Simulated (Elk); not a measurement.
# E(M) of MnRh, part 2 of 2

How stiff is the moment of MnRh, and are there other minima?

Elk 11.2.3 (patched build); LDA (Perdew-Wang); all-electron APW+lo, Dirac cores, scalar-relativistic bands.

So far. Step 2 (The free run): After 25 cycles the largest moment stands at 2.91 μB. Step 3 (Moment fixed at 2.559 μB): It lies 6.76 meV a cell above the free run.

## 4. Moment fixed at 2.047 μB

Contents of elk.in:

```
tasks
  1

xctype
  3

rgkmax
  7.0

nempty
  14

swidth
  0.003

reducebf
  0.5

epsengy
  1e-05

maxscl
  120

lmaxi
  2

mixtype
  3

mixsdb
  8

spinpol
  .true.

fsmtype
  1

momfix
  0.000000 0.000000 2.047000

taufsm
  0.005

sppath
  './'

avec
  5.25141595829 0.00000000000 0.00000000000
  0.00000000000 5.25141595829 0.00000000000
  0.00000000000 0.00000000000 6.72742500367

atoms
  2
  'Mn.in'
  1
  0.0000000000 0.0000000000 0.0000000000   0.000000 0.000000 -0.000105
  'Rh.in'
  1
  0.5000000000 0.5000000000 0.5000000000   0.000000 0.000000 0.000000

ngridk
  4 4 4
```

On the command line:

```sh
> OMP_NUM_THREADS=2 elk
```

Numbers of over 12 decimals in the logs are rounded to 6 here.

Output:

```text
┌─────────────────────────┐
│ Elk code version 11.2.3 │
└─────────────────────────┘

All units are atomic (Hartree, Bohr, etc.)

┌──────────────────────────────────────────┐
│ Ground-state run resuming from STATE.OUT │
└──────────────────────────────────────────┘

Lattice vectors :
   5.251415958       0.000000000       0.000000000
   0.000000000       5.251415958       0.000000000
   0.000000000       0.000000000       6.727425004

Species : 1 (Mn)
 muffin-tin radius :    2.380950730
[...]
total in muffin-tins        :    67.98348318
 total calculated charge     :    70.00074593
 total charge                :    70.00000000
 error                       :   0.7459342306E-03

Moments :
 interstitial                :   0.2095624727E-01
 muffin-tins
  species : 1 (Mn)
   atom 1                    :    2.052724819
  species : 2 (Rh)
   atom 1                    :  -0.2662347661E-01
 total in muffin-tins        :    2.026101343
 total moment                :    2.047057590

FSM global effective field   :   0.1679560906E-02

┌──────────────────────────────┐
│ Self-consistent loop stopped │
└──────────────────────────────┘

Wrote STATE.OUT

[key lines of the parts left out:]
total energy                :     -5937.2303422149
```

Wall time 47 s (2 threads of Arm Neoverse V2, shared host); peak memory 0.09 GiB.

This step gave:

```
magnetization : 2.047 μB
```

It lies 19.8 meV a cell above the free run.

## 5. Moment fixed at 4.094 μB

elk.in, as its differences from that of step 4:

```diff
@@ -40,3 +40,3 @@
 momfix
-  0.000000 0.000000 2.047000
+  0.000000 0.000000 4.094000
```

On the command line:

```sh
> OMP_NUM_THREADS=2 elk
```

Output:

```text
┌─────────────────────────┐
│ Elk code version 11.2.3 │
└─────────────────────────┘

All units are atomic (Hartree, Bohr, etc.)

┌──────────────────────────────────────────┐
│ Ground-state run resuming from STATE.OUT │
└──────────────────────────────────────────┘

Lattice vectors :
   5.251415958       0.000000000       0.000000000
   0.000000000       5.251415958       0.000000000
   0.000000000       0.000000000       6.727425004

Species : 1 (Mn)
 muffin-tin radius :    2.380950730
[...]
total in muffin-tins        :    68.00962830
 total calculated charge     :    70.00065354
 total charge                :    70.00000000
 error                       :   0.6535411820E-03

Moments :
 interstitial                :   0.1353226088
 muffin-tins
  species : 1 (Mn)
   atom 1                    :    3.513215512
  species : 2 (Rh)
   atom 1                    :   0.4454614578
 total in muffin-tins        :    3.958676970
 total moment                :    4.093999579

FSM global effective field   :  -0.9613548722E-02

┌──────────────────────────────┐
│ Self-consistent loop stopped │
└──────────────────────────────┘

Wrote STATE.OUT

[key lines of the parts left out:]
total energy                :     -5937.2261637265
```

Elapsed: 36 s, on 2 threads; peak memory 0.09 GiB.

Numbers from this step:

```
magnetization : 4.094 μB
```

It lies 133 meV a cell above the free run.

## 6. Moment fixed at 0.512 μB

elk.in, as its differences from that of step 5:

```diff
@@ -40,3 +40,3 @@
 momfix
-  0.000000 0.000000 4.094000
+  0.000000 0.000000 0.512000
```

On the command line:

```sh
> OMP_NUM_THREADS=2 elk
```

Output:

```text
Warning(gndstate): failed to reach self-consistency after 120 loops

--- INFO.OUT ---
┌─────────────────────────┐
│ Elk code version 11.2.3 │
└─────────────────────────┘

All units are atomic (Hartree, Bohr, etc.)

┌──────────────────────────────────────────┐
│ Ground-state run resuming from STATE.OUT │
└──────────────────────────────────────────┘

Lattice vectors :
   5.251415958       0.000000000       0.000000000
   0.000000000       5.251415958       0.000000000
   0.000000000       0.000000000       6.727425004

Species : 1 (Mn)
[...]
total in muffin-tins        :    67.97571170
 total calculated charge     :    70.00074278
 total charge                :    70.00000000
[...]
Moments :
 interstitial                :   0.3179537514E-02
 muffin-tins
  species : 1 (Mn)
   atom 1                    :   0.5850236907
  species : 2 (Rh)
   atom 1                    :  -0.7549791458E-01
 total in muffin-tins        :   0.5095257761
 total moment                :   0.5127053136

FSM global effective field   :   0.4090913022E-02

┌──────────────────────────────┐
│ Self-consistent loop stopped │
└──────────────────────────────┘

Wrote STATE.OUT

[key lines of the parts left out:]
total energy                :     -5937.2232401283
```

Wall time 1.9 min (2 threads); peak memory 0.09 GiB.

The run stopped without converging, so none of its numbers is a property of the system.

A smaller mixing step or another start is the usual next try.

After 120 loops the RMS change of the potential stands at 3e-06 Ha, and it does not fall steadily.

## 7. An attempt with other settings

A slip in the input shows what the program catches and what it lets pass.

Contents of elk.in:

```
tasks
  0

xctype
  3

rgkmax
  7.0

nempty
  14

swidth
  0.003

reducebf
  0.5

epsengy
  1e-05

maxscl
  60

lmaxi
  2

mixtype
  3

mixsdb
  8

spinpol
  .true.

dft+u
  1 1
  9 2 0.15 0.03

sppath
  './'

avec
  5.25141595829 0.00000000000 0.00000000000
  0.00000000000 5.25141595829 0.00000000000
  0.00000000000 0.00000000000 6.72742500367

atoms
  2
  'Mn.in'
  1
  0.0000000000 0.0000000000 0.0000000000   0.000000 0.000000 -0.105000
  'Rh.in'
  1
  0.5000000000 0.5000000000 0.5000000000   0.000000 0.000000 0.000000

ngridk
  4 4 4
```

On the command line:

```sh
> OMP_NUM_THREADS=2 elk
```

Output:

```text
┌─────────────────────────────────┐
│ Elk code version 11.2.3 started │
└─────────────────────────────────┘

Error(readinput): invalid species number in dft+u block : 9
```

Elapsed: 0.01 s, on 2 threads; peak memory 0.05 GiB.

The input was rejected at the start.

The program's message: “Error(readinput): invalid species number in dft+u block : 9”

The fault put into the input: a U on a species that isn't there.

The first number of the line is the species' place in the list of atoms.

## 8. The curve

In all 9 moments were held (0, 0.512, 1.023, 1.535, 2.047, 2.559, 3.07, 3.582, 4.094 μB), each run going on from a saved state. The curve holds those that converged and the free run; sizes are given without sign.

Energy over the lowest against total spin moment:

```tsv
total spin moment (μB a cell)	energy over the lowest (meV a cell)
1.02	138
1.53	58.7
2.05	19.8
2.56	6.76
3.03	0
3.07	0.188
3.58	31.6
4.09	133
```

The slope dE/dM read from the holding field by total spin moment:

```tsv
total spin moment (μB a cell)	slope dE/dM read from the holding field (meV/μB)
1.02	-171
1.53	-112
2.05	-45.7
2.56	-17.5
3.07	5.39
3.58	127
4.09	262
```

## 9. Outcome

* moment of the free run: 3.03 μB a cell
* moment of the lowest point: 3.03 μB a cell

**Reading.** The curve is lowest at 3.03 μB a cell and has risen by 133 meV at 4.09 μB. The mesh is coarse, so moments near whole numbers and kinks in the slope can come from the sampling. 2 of 9 held runs did not converge (0.512, 0 μB), so the curve is unknown there and other minima can't be ruled out. The field's energy is not in the curve.

[Logs and program files are shortened in this print: banners, set-up blocks, solver, clock and traceback lines can be left out without a mark of their own.]

[Logs are printed without paths, hosts, clocks, repeated set-up lines and the standing remarks that a program may print on its own settings, such as how far it seeks lower states.]

[Hosts, paths, dates, database ids (printed as entryN), source tags and the programs' standing remarks are cut or masked in the printed files.]

[Where a cell is said to come from a database of computed structures, the database is the Materials Project.]
